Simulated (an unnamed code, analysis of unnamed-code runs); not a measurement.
# A hop of Li in Li5NCl2 (R-3m), charge +1, part 3 of 4

Aim: the barrier of one jump in Li5NCl2 (R-3m) at charge +1: Li_i hop between interstitial places. The model is a cell of 72 host atoms with 1 Li put in; Li is the atom that moves.

unnamed code; plane-wave PAW DFT, PBEsol; nudged elastic band between two relaxed defect structures at fixed charge in a uniform background.

So far: Set-up; Relaxation of the start point, charge +1; Relaxation of the end point, charge +1.

## 4. Nudged elastic band, charge +1

7 movable images are laid between the ends on a pair-potential path, which keeps atoms from colliding in the first guess. Each image feels the true force across the path and a spring force along it. The highest image is set to climb to the top of the path.

This step: plane-wave PAW DFT, PBEsol; nudged elastic band between two relaxed defect structures at fixed charge in a uniform background.

Input file qp1.neb/input.yaml:

```yaml
crystal:
  lattice:
    - [-5.40730521, 9.36572736, -2.0e-08]
    - [-10.81461042, 0.0, 0.0]
    - [-1.80243507, 1.04063639, 9.46197695]
  atoms:
    - { symbol: Li, position: [0.16594135, 0.16627786, 0.49828727] }
    - { symbol: Li, position: [0.02134941, 0.02163593, 0.80169347] }
    - { symbol: Li, position: [0.3113356, 0.31169988, 0.19926892] }
    - { symbol: Li, position: [0.1084339, 0.10874327, 0.02287467] }
    - { symbol: Li, position: [0.2243038, 0.22460047, 0.98093597] }
    - { symbol: "N", position: [-0.00042064, -0.00012128, 0.00176357] }
    - { symbol: Cl, position: [0.261334, 0.26157552, 0.64988602] }
    - { symbol: Cl, position: [0.07214001, 0.07241377, 0.34649558] }
    - { symbol: Li, position: [0.16605999, 0.50144432, 0.49827229] }
    - { symbol: Li, position: [0.02691239, 0.35177826, 0.79992809] }
    - { symbol: Li, position: [0.31126828, 0.64404984, 0.19879266] }
    - { symbol: Li, position: [0.10795619, 0.44248466, 0.02253954] }
    - { symbol: Li, position: [0.22451348, 0.55770287, 0.97762483] }
    - { symbol: "N", position: [-6.781e-05, 0.33331355, -0.00024169] }
    - { symbol: Cl, position: [0.25758484, 0.59494333, 0.6550711] }
    - { symbol: Cl, position: [0.07541496, 0.40450123, 0.34266727] }
    - { symbol: Li, position: [0.16025333, 0.83632856, 0.50184077] }
    - { symbol: Li, position: [0.02221267, 0.69078729, 0.80003327] }
    - { symbol: Li, position: [0.31071252, 0.97813246, 0.19959985] }
    - { symbol: Li, position: [0.10850548, 0.7749686, 0.02338451] }
    - { symbol: Li, position: [0.22284735, 0.89206481, 0.97998898] }
    - { symbol: "N", position: [-0.00046785, 0.6670764, -8.503e-05] }
    - { symbol: Cl, position: [0.25782849, 0.93006432, 0.65463234] }
    - { symbol: Cl, position: [0.07224812, 0.73879691, 0.34634101] }
    - { symbol: Li, position: [0.50113652, 0.16637107, 0.49828401] }
    - { symbol: Li, position: [0.35144529, 0.02722811, 0.79993426] }
    - { symbol: Li, position: [0.64374242, 0.31159411, 0.19880043] }
    - { symbol: Li, position: [0.44217419, 0.10826375, 0.02256195] }
    - { symbol: Li, position: [0.55738852, 0.2248284, 0.97758951] }
    - { symbol: "N", position: [0.3330154, 0.00023152, -0.00023331] }
    - { symbol: Cl, position: [0.59469523, 0.25779799, 0.65509452] }
    - { symbol: Cl, position: [0.40420766, 0.07577892, 0.34261518] }
    - { symbol: Li, position: [0.47521333, 0.47539394, 0.51399328] }
    - { symbol: Li, position: [0.3531341, 0.35345466, 0.80036587] }
    - { symbol: Li, position: [0.64576549, 0.64606514, 0.1824465] }
    - { symbol: Li, position: [0.44218747, 0.44249263, 0.02072638] }
    - { symbol: Li, position: [0.55833478, 0.55863491, 0.97040212] }
    - { symbol: "N", position: [0.33299196, 0.33331931, 3.237e-05] }
    - { symbol: Cl, position: [0.59123182, 0.59137017, 0.66853744] }
    - { symbol: Cl, position: [0.40433321, 0.40465747, 0.34317974] }
    - { symbol: Li, position: [0.47608086, 0.87760675, 0.51337338] }
    - { symbol: Li, position: [0.34900631, 0.6921988, 0.79919913] }
    - { symbol: Li, position: [0.64410183, 0.97881598, 0.19979408] }
    - { symbol: Li, position: [0.44192838, 0.77682552, 0.0130956] }
    - { symbol: Li, position: [0.55788312, 0.89269599, 0.97381985] }
    - { symbol: "N", position: [0.33283586, 0.66743111, -0.00115474] }
    - { symbol: Cl, position: [0.59435905, 0.93090124, 0.65422035] }
    - { symbol: Cl, position: [0.40774863, 0.73667857, 0.34973456] }
[... 5 lines left out ...]
    - { symbol: "N", position: [0.66676747, -0.00016201, -6.543e-05] }
    - { symbol: Cl, position: [0.92982002, 0.25803596, 0.65465831] }
    - { symbol: Cl, position: [0.73850714, 0.0725721, 0.34633478] }
[... 5 lines left out ...]
    - { symbol: "N", position: [0.66712219, 0.33313906, -0.00114868] }
    - { symbol: Cl, position: [0.93066159, 0.59455775, 0.65425475] }
    - { symbol: Cl, position: [0.7363606, 0.40802547, 0.34980433] }
[... 5 lines left out ...]
    - { symbol: "N", position: [0.66806376, 0.66835747, -0.01053628] }
    - { symbol: Cl, position: [0.92761013, 0.92789295, 0.65485799] }
    - { symbol: Cl, position: [0.73638397, 0.73669086, 0.35124047] }
[... 1 line left out ...]
total_charge: 1
basis:
  ecutwfc: 420
  xc_grid: 2
hamiltonian:
  xc: pbesol
kpoints:
  mp_grid: { grid: [1, 1, 1] }
scf:
  occupations: { method: fixed }
  max_iter: 120
output:
  forces: true
neb:
  images: 7
  f_tol: 0.03
  climbing: true
  initial_path: idpp
  max_iterations: 45
  order_check: false
  final_atoms:
[... 5 lines left out ...]
    - { symbol: "N", position: [0.0004892, 0.00010263, -0.00073141] }
    - { symbol: Cl, position: [0.26206436, 0.2607791, 0.65263702] }
    - { symbol: Cl, position: [0.07082581, 0.07513185, 0.34442857] }
[... 5 lines left out ...]
    - { symbol: "N", position: [0.00090428, 0.3334941, -0.00280656] }
    - { symbol: Cl, position: [0.26424277, 0.59658758, 0.64761273] }
    - { symbol: Cl, position: [0.07290667, 0.40546888, 0.3439672] }
[... 5 lines left out ...]
    - { symbol: "N", position: [0.00098159, 0.66627849, -0.00090525] }
    - { symbol: Cl, position: [0.26416536, 0.925242, 0.64920888] }
    - { symbol: Cl, position: [0.06999062, 0.73867209, 0.34478166] }
[... 5 lines left out ...]
    - { symbol: "N", position: [0.33335346, 0.00026668, 7.134e-05] }
    - { symbol: Cl, position: [0.59633921, 0.25755392, 0.65635092] }
    - { symbol: Cl, position: [0.40580189, 0.07539067, 0.34400661] }
[... 5 lines left out ...]
    - { symbol: "N", position: [0.33370868, 0.33354816, -0.00087232] }
    - { symbol: Cl, position: [0.59287776, 0.59652803, 0.64916231] }
    - { symbol: Cl, position: [0.40617425, 0.40247682, 0.34479909] }
[... 5 lines left out ...]
    - { symbol: "N", position: [0.33243489, 0.66501712, 0.00943168] }
    - { symbol: Cl, position: [0.59625319, 0.92865658, 0.65590476] }
    - { symbol: Cl, position: [0.40925498, 0.74183567, 0.33038633] }
[... 5 lines left out ...]
    - { symbol: "N", position: [0.66747404, 6.247e-05, -0.00087689] }
    - { symbol: Cl, position: [0.92844875, 0.26085146, 0.6523879] }
    - { symbol: Cl, position: [0.73919565, 0.07169181, 0.34925823] }
[... 3 lines left out ...]
    - { symbol: Li, position: [0.77773315, 0.44136585, 0.01865593] }
    - { symbol: Li, position: [0.89203136, 0.5584281, 0.9755778] }
    - { symbol: "N", position: [0.66747266, 0.33311653, -0.00070527] }
    - { symbol: Cl, position: [0.92835786, 0.59451901, 0.65263133] }
    - { symbol: Cl, position: [0.74255747, 0.40336921, 0.34442325] }
    - { symbol: Li, position: [0.83443518, 0.83197424, 0.50067042] }
    - { symbol: Li, position: [0.68910718, 0.68953585, 0.80014258] }
    - { symbol: Li, position: [0.97361467, 0.98162841, 0.19912846] }
    - { symbol: Li, position: [0.77598498, 0.77563276, 0.02127902] }
    - { symbol: Li, position: [0.89246514, 0.8908499, 0.97688343] }
    - { symbol: "N", position: [0.66764063, 0.66595956, 9.332e-05] }
    - { symbol: Cl, position: [0.92514338, 0.92874011, 0.65639065] }
    - { symbol: Cl, position: [0.74284598, 0.73833557, 0.3439663] }
    - { symbol: Li, position: [0.38379239, 0.71620145, 0.55955239] }
```

On the command line:

```sh
dft run input.yaml --threads 4 --pin off --max-ram 7536MiB --backend cpu --events-out ev --progress --plain --runs-dir out
```

Numbers of over 12 decimals in the logs are rounded to 6 here.

Output:

```text
[...]
Warning: neb: disabling space-group detection — the band's intermediate images generally break the endpoint symmetry, so no spatial operation reduces the k-mesh or symmetrises the density, except that a semilocal band can use its path's symmetry ahead of [...]
[...]
parallel-image band execution: 4 concurrent image workers
NEB image 0
Crystal: 73 atoms, lattice volume = 958.372 Å³
Basis set: ecut = 420 eV, 18707 PW (Γ), exchange–correlation on 150×150×144 points (8 copies of the dense FFT grid, shifted against one another)
Bands: 227, of which v1, the nominal top of the filled ones, is band 154 counted from 1 (153 counted from 0)
Symmetry: 1 space group operations
k-points: 1
[...]
SCF iter   1: F=—  HF=-31923.760059 eV  |F-HF|=—  |Δ(HF+E_count)|=         —  Δρ=2.37e-3  dr2=1.56e-1  ethr=1.77e-3  ⟨swp⟩=6.0  Hψ=730  notcnv=0  defer=68
[...]
SCF iter   9: F=-31923.691788 eV  HF=-31923.691788 eV  |F-HF|=3.16e-8  |Δ(HF+E_count)|=   5.42e-8  Δρ=1.91e-6  dr2=4.38e-8  ethr=3.25e-11  ⟨swp⟩=4.0  Hψ=501  notcnv=0
SCF 1 converged in 9 iterations: F = -31923.691788 eV  dr2 = 4.38e-8
[...]
NSCF: frozen V_eff on 1 k-points
NEB image 8
SCF iter   1: F=—  HF=-31923.759967 eV  |F-HF|=—  |Δ(HF+E_count)|=         —  Δρ=2.37e-3  dr2=1.56e-1  ethr=1.77e-3  ⟨swp⟩=6.0  Hψ=729  notcnv=0  defer=68
[...]
SCF iter   9: F=-31923.691690 eV  HF=-31923.691690 eV  |F-HF|=2.87e-8  |Δ(HF+E_count)|=   5.46e-8  Δρ=1.84e-6  dr2=4.05e-8  ethr=3.25e-11  ⟨swp⟩=4.0  Hψ=501  notcnv=0
SCF 2 converged in 9 iterations: F = -31923.691690 eV  dr2 = 4.05e-8
[...]
NEB end point (image 0): max|allowed force component| = 2.844e-3 eV/Å (the criterion of neb.relax_end_points is 1.000e-2)
NEB end point (image 8): max|allowed force component| = 8.234e-3 eV/Å (the criterion of neb.relax_end_points is 1.000e-2)
NEB image 1
SCF iter   1: F=—  HF=-31923.588797 eV  |F-HF|=—  |Δ(HF+E_count)|=         —  Δρ=2.37e-3  dr2=1.65e-1  ethr=1.77e-3  ⟨swp⟩=6.0  Hψ=733  notcnv=0  defer=68
[...]
SCF iter   9: F=-31923.517367 eV  HF=-31923.517367 eV  |F-HF|=2.09e-8  |Δ(HF+E_count)|=   5.14e-8  Δρ=1.69e-6  dr2=3.33e-8  ethr=3.25e-11  ⟨swp⟩=4.0  Hψ=494  notcnv=0
SCF 3 converged in 9 iterations: F = -31923.517367 eV  dr2 = 3.33e-8
NEB image 2
SCF iter   1: F=—  HF=-31923.249506 eV  |F-HF|=—  |Δ(HF+E_count)|=         —  Δρ=2.38e-3  dr2=1.80e-1  ethr=1.77e-3  ⟨swp⟩=6.0  Hψ=772  notcnv=0  defer=67
[...]
SCF iter   9: F=-31923.173098 eV  HF=-31923.173098 eV  |F-HF|=2.42e-8  |Δ(HF+E_count)|=   5.09e-8  Δρ=1.75e-6  dr2=3.62e-8  ethr=3.25e-11  ⟨swp⟩=4.0  Hψ=494  notcnv=0
SCF 4 converged in 9 iterations: F = -31923.173098 eV  dr2 = 3.62e-8
NEB image 3
SCF iter   1: F=—  HF=-31922.870806 eV  |F-HF|=—  |Δ(HF+E_count)|=         —  Δρ=2.42e-3  dr2=1.93e-1  ethr=1.77e-3  ⟨swp⟩=6.0  Hψ=771  notcnv=0  defer=68
[...]
SCF iter   9: F=-31922.791355 eV  HF=-31922.791355 eV  |F-HF|=2.37e-8  |Δ(HF+E_count)|=   5.42e-8  Δρ=1.75e-6  dr2=3.61e-8  ethr=3.25e-11  ⟨swp⟩=4.0  Hψ=496  notcnv=0
SCF 5 converged in 9 iterations: F = -31922.791355 eV  dr2 = 3.61e-8
NEB image 4
SCF iter   1: F=—  HF=-31922.677022 eV  |F-HF|=—  |Δ(HF+E_count)|=         —  Δρ=2.44e-3  dr2=1.98e-1  ethr=1.77e-3  ⟨swp⟩=6.0  Hψ=771  notcnv=0  defer=68
[...]
SCF iter   9: F=-31922.596632 eV  HF=-31922.596632 eV  |F-HF|=2.54e-8  |Δ(HF+E_count)|=   5.37e-8  Δρ=1.78e-6  dr2=3.74e-8  ethr=3.25e-11  ⟨swp⟩=4.0  Hψ=495  notcnv=0
SCF 6 converged in 9 iterations: F = -31922.596632 eV  dr2 = 3.74e-8
NEB image 5
SCF iter   1: F=—  HF=-31922.829616 eV  |F-HF|=—  |Δ(HF+E_count)|=         —  Δρ=2.42e-3  dr2=1.93e-1  ethr=1.77e-3  ⟨swp⟩=5.0  Hψ=767  notcnv=0  defer=71
[...]
SCF iter   9: F=-31922.750124 eV  HF=-31922.750124 eV  |F-HF|=1.53e-8  |Δ(HF+E_count)|=   5.01e-8  Δρ=1.51e-6  dr2=2.62e-8  ethr=3.25e-11  ⟨swp⟩=4.0  Hψ=494  notcnv=0
SCF 7 converged in 9 iterations: F = -31922.750124 eV  dr2 = 2.62e-8
NEB image 6
SCF iter   1: F=—  HF=-31923.219266 eV  |F-HF|=—  |Δ(HF+E_count)|=         —  Δρ=2.39e-3  dr2=1.80e-1  ethr=1.77e-3  ⟨swp⟩=6.0  Hψ=772  notcnv=0  defer=67
[...]
SCF iter   9: F=-31923.142899 eV  HF=-31923.142899 eV  |F-HF|=1.30e-8  |Δ(HF+E_count)|=   5.00e-8  Δρ=1.43e-6  dr2=2.36e-8  ethr=3.25e-11  ⟨swp⟩=3.0  Hψ=493  notcnv=0
SCF 8 converged in 9 iterations: F = -31923.142899 eV  dr2 = 2.36e-8
NEB image 7
SCF iter   1: F=—  HF=-31923.577171 eV  |F-HF|=—  |Δ(HF+E_count)|=         —  Δρ=2.37e-3  dr2=1.65e-1  ethr=1.77e-3  ⟨swp⟩=6.0  Hψ=732  notcnv=0  defer=67
[...]
SCF iter   9: F=-31923.505701 eV  HF=-31923.505701 eV  |F-HF|=4.76e-8  |Δ(HF+E_count)|=   6.88e-8  Δρ=2.19e-6  dr2=5.80e-8  ethr=3.25e-11  ⟨swp⟩=4.0  Hψ=501  notcnv=0
SCF 9 converged in 9 iterations: F = -31923.505701 eV  dr2 = 5.80e-8
NEB iter   1: max|band force component| = 1.349e0 eV/Å  barrier→ = 1.0952 eV  barrier← = 1.0951 eV  Δτ_max = 0.1906 Å  (81 SCF iters)
NEB image 1
[...]
SCF iter   8: F=-31923.621049 eV  HF=-31923.621049 eV  |F-HF|=1.33e-8  |Δ(HF+E_count)|=   1.19e-7  Δρ=1.47e-6  dr2=2.47e-8  ethr=3.25e-11  ⟨swp⟩=4.0  Hψ=540  notcnv=0
SCF 10 converged in 8 iterations: F = -31923.621049 eV  dr2 = 2.47e-8
NEB image 2
[...]
SCF iter   8: F=-31923.438093 eV  HF=-31923.438093 eV  |F-HF|=5.15e-8  |Δ(HF+E_count)|=   3.24e-7  Δρ=2.67e-6  dr2=8.39e-8  ethr=3.25e-11  ⟨swp⟩=4.0  Hψ=608  notcnv=0
SCF 11 converged in 8 iterations: F = -31923.438093 eV  dr2 = 8.39e-8
NEB image 3
[...]
SCF iter   9: F=-31923.169444 eV  HF=-31923.169444 eV  |F-HF|=2.84e-8  |Δ(HF+E_count)|=   2.05e-9  Δρ=1.82e-6  dr2=3.92e-8  ethr=3.25e-11  ⟨swp⟩=4.0  Hψ=476  notcnv=0
SCF 12 converged in 9 iterations: F = -31923.169444 eV  dr2 = 3.92e-8
NEB image 4
[...]
SCF iter   8: F=-31923.019459 eV  HF=-31923.019459 eV  |F-HF|=5.31e-8  |Δ(HF+E_count)|=   3.68e-7  Δρ=2.86e-6  dr2=9.49e-8  ethr=3.25e-11  ⟨swp⟩=4.0  Hψ=609  notcnv=0
SCF 13 converged in 8 iterations: F = -31923.019459 eV  dr2 = 9.49e-8
NEB image 5
[...]
SCF iter   9: F=-31923.146708 eV  HF=-31923.146708 eV  |F-HF|=3.00e-8  |Δ(HF+E_count)|=   3.59e-9  Δρ=1.86e-6  dr2=4.09e-8  ethr=3.25e-11  ⟨swp⟩=3.0  Hψ=475  notcnv=0
SCF 14 converged in 9 iterations: F = -31923.146708 eV  dr2 = 4.09e-8
NEB image 6
[...]
SCF 85 converged in 6 iterations: F = -31923.510986 eV  dr2 = 5.56e-8
NEB image 7
[...]
SCF iter   6: F=-31923.642219 eV  HF=-31923.642219 eV  |F-HF|=5.73e-8  |Δ(HF+E_count)|=   4.36e-8  Δρ=2.52e-6  dr2=7.37e-8  ethr=3.25e-11  ⟨swp⟩=3.0  Hψ=539  notcnv=0
SCF 86 converged in 6 iterations: F = -31923.642219 eV  dr2 = 7.37e-8
NEB image 1
[...]
NEB image 2
[...]
NEB image 3
[...]
NEB image 4
[...]
NEB image 6
[...]
NEB image 7
[...]
NEB image 5
[...]
the band table was solved once a step of the walk had ended and its energy, with any forces and stress, was formed, with the checks that follow a solve (1108 applications of the Hamiltonian). They found nothing against the state; [...]
NEB iter  12: max|band force component| = 1.574e-2 eV/Å  barrier→ = 0.2847 eV  barrier← = 0.2846 eV  CI = image 5  Δτ_max = 0.0000 Å  (44 SCF iters)
SCF converged after 7 iterations
Free energy (F): -31923.407115 eV
[...]
Internal energy: -31923.407115 eV  (E = F + TS)
E sigma→0 (E₀):  -31923.407115 eV
Fermi energy:    4.764289 eV
[...]
--- Forces (eV/Å), atoms counted from 1 ---
  atom   1  Li     0.00046685    -0.00057800     0.00316092
  atom   2  Li    -0.00125316    -0.00058934     0.00335958
  [... 12 atoms left out ...]
  atom  15  Cl     0.00035048    -0.00494778    -0.00188449
  [... 7 atoms left out ...]
  atom  23  Cl    -0.00776515    -0.00368197     0.00287715
  [... 9 atoms left out ...]
  atom  33  Li    -0.00069630     0.00283319    -0.00041655
  [... 5 atoms left out ...]
  atom  39  Cl    -0.00088829     0.00812341    -0.00754395
  [... 1 atom left out ...]
  atom  41  Li     0.00095969     0.00390332    -0.00603205
  atom  42  Li    -0.00021190    -0.00246536     0.00341489
  [... 5 atoms left out ...]
  atom  48  Cl    -0.00212524     0.00407965    -0.00417285
  [... 15 atoms left out ...]
  atom  64  Cl    -0.00338089    -0.00749580     0.00203123
  [... 7 atoms left out ...]
  atom  72  Cl     0.01173426     0.00057255     0.00067509
  atom  73  Li     0.00392255    -0.00769191     0.00519607
  max |Σ_I F_I| component: 1.64e-5 eV/Å
--- Band table (eV) ---
[...]
this run last wrote the band of iteration 12 to <dir>
--- NEB band (9 images, 12 band iterations, 646 SCF iterations) ---
  forward barrier  = 0.284673 eV
  backward barrier = 0.284575 eV
  climbing image's point = of an order that was not read
  energies are F+E_penalty+E_count in eV, relative to image 0
  image     s (Å)  Δ vs image 0  max|band force component| (eV/Å)
      0    0.0000      0.000000                                 —
      1    0.5438      0.046605                          2.847e-3
      2    1.0877      0.172806                          1.071e-2
      3    1.6314      0.282350                          1.574e-2
      4    2.1751      0.261488                          1.557e-2
  *   5    2.7187      0.284673                          1.072e-2
      6    3.2663      0.180802                          8.764e-3
      7    3.8140      0.049569                          4.036e-3
      8    4.3616      0.000098                                 —
  climbing-image geometry (image 5):
  cell:  # Å, volume = 958.3724 Å³
    - [-5.40730521, 9.36572736, -2.0e-8]
    - [-10.81461042, 0.0, 0.0]
    - [-1.80243507, 1.04063639, 9.46197695]
  atoms:
    - { symbol: Li, position: [0.162152, 0.174797, 0.491254] }
    - { symbol: Li, position: [0.018005, 0.022619, 0.801689] }
    - { symbol: Li, position: [0.302409, 0.320876, 0.194661] }
    - { symbol: Li, position: [0.109501, 0.107588, 0.019703] }
    - { symbol: Li, position: [0.224863, 0.223670, 0.976650] }
    - { symbol: N, position: [0.001258, -0.002374, 0.000912] }
    - { symbol: Cl, position: [0.265166, 0.258390, 0.647906] }
    - { symbol: Cl, position: [0.070935, 0.073157, 0.344888] }
    - { symbol: Li, position: [0.162736, 0.499961, 0.498535] }
    - { symbol: Li, position: [0.022322, 0.353080, 0.798781] }
    - { symbol: Li, position: [0.303412, 0.638622, 0.195687] }
    - { symbol: Li, position: [0.108303, 0.441611, 0.015335] }
    - { symbol: Li, position: [0.225024, 0.556197, 0.975581] }
    - { symbol: N, position: [-3.629107495418985e-5, 0.332044, -0.000703] }
    - { symbol: Cl, position: [0.276572, 0.595634, 0.637517] }
    - { symbol: Cl, position: [0.062775, 0.412051, 0.345429] }
    - { symbol: Li, position: [0.156421, 0.834811, 0.485906] }
    - { symbol: Li, position: [0.021499, 0.689560, 0.797607] }
    - { symbol: Li, position: [0.307091, 0.981299, 0.198001] }
    - { symbol: Li, position: [0.109622, 0.774325, 0.016039] }
    - { symbol: Li, position: [0.225740, 0.889163, 0.981133] }
    - { symbol: N, position: [-0.000231, 0.665676, -0.002056] }
    - { symbol: Cl, position: [0.295855, 0.913682, 0.627649] }
    - { symbol: Cl, position: [0.063158, 0.737988, 0.344914] }
    - { symbol: Li, position: [0.500670, 0.182595, 0.499807] }
    - { symbol: Li, position: [0.357179, 0.022783, 0.799889] }
    - { symbol: Li, position: [0.644348, 0.309558, 0.202316] }
    - { symbol: Li, position: [0.441365, 0.107886, 0.023709] }
    - { symbol: Li, position: [0.557977, 0.222059, 0.983069] }
    - { symbol: N, position: [0.332542, -0.000324, -0.001276] }
    - { symbol: Cl, position: [0.599597, 0.253493, 0.657283] }
    - { symbol: Cl, position: [0.396705, 0.092288, 0.327735] }
    - { symbol: Li, position: [0.506364, 0.457575, 0.495286] }
    - { symbol: Li, position: [0.357974, 0.352971, 0.796555] }
    - { symbol: Li, position: [0.643975, 0.642279, 0.199991] }
    - { symbol: Li, position: [0.443455, 0.440786, 0.017751] }
    - { symbol: Li, position: [0.559904, 0.556201, 0.972346] }
    - { symbol: N, position: [0.332471, 0.334101, -0.004067] }
    - { symbol: Cl, position: [0.607843, 0.571103, 0.679837] }
    - { symbol: Cl, position: [0.402250, 0.403770, 0.341136] }
    - { symbol: Li, position: [0.504213, 0.923553, 0.497664] }
    - { symbol: Li, position: [0.356499, 0.685443, 0.800659] }
    - { symbol: Li, position: [0.644134, 0.975723, 0.202277] }
    - { symbol: Li, position: [0.442260, 0.771778, 0.026854] }
    - { symbol: Li, position: [0.557362, 0.890760, 0.976504] }
    - { symbol: N, position: [0.331892, 0.664667, -0.002655] }
    - { symbol: Cl, position: [0.603550, 0.932092, 0.672140] }
    - { symbol: Cl, position: [0.393591, 0.739200, 0.316035] }
    - { symbol: Li, position: [0.838550, 0.162148, 0.498968] }
    - { symbol: Li, position: [0.696911, 0.022393, 0.804934] }
    - { symbol: Li, position: [0.977297, 0.311226, 0.199666] }
    - { symbol: Li, position: [0.775737, 0.106458, 0.026702] }
    - { symbol: Li, position: [0.891902, 0.222200, 0.982829] }
    - { symbol: N, position: [0.668295, -0.002210, 0.003640] }
    - { symbol: Cl, position: [0.936534, 0.251846, 0.653168] }
    - { symbol: Cl, position: [0.735876, 0.068952, 0.351676] }
    - { symbol: Li, position: [0.835006, 0.494159, 0.507941] }
    - { symbol: Li, position: [0.697848, 0.340149, 0.804481] }
    - { symbol: Li, position: [0.980228, 0.641094, 0.197419] }
    - { symbol: Li, position: [0.775175, 0.440310, 0.021871] }
    - { symbol: Li, position: [0.890734, 0.556264, 0.978584] }
    - { symbol: N, position: [0.668346, 0.328874, 0.003134] }
    - { symbol: Cl, position: [0.930905, 0.592517, 0.654041] }
    - { symbol: Cl, position: [0.732693, 0.406893, 0.353208] }
    - { symbol: Li, position: [0.836552, 0.831554, 0.506388] }
    - { symbol: Li, position: [0.693183, 0.687092, 0.800990] }
    - { symbol: Li, position: [0.979057, 0.975028, 0.201309] }
    - { symbol: Li, position: [0.774937, 0.774483, 0.018139] }
    - { symbol: Li, position: [0.891107, 0.889034, 0.983954] }
    - { symbol: N, position: [0.667949, 0.664959, 0.000513] }
    - { symbol: Cl, position: [0.937282, 0.923907, 0.653158] }
    - { symbol: Cl, position: [0.701695, 0.747256, 0.374371] }
    - { symbol: Li, position: [0.470291, 0.715839, 0.516783] }
```

It took 1.8 min on 4 threads of AMD EPYC 9R45, shared host; peak memory 3.3 GiB; 6.1 min of CPU time.

(Part 3 of 4 ends here.)

[Logs are printed without paths, hosts, clocks, repeated set-up lines and the standing remarks that a program may print on its own settings, such as how far it seeks lower states.]

[Hosts, paths, dates, database ids (printed as entryN), source tags and the programs' standing remarks are cut or masked in the printed files.]
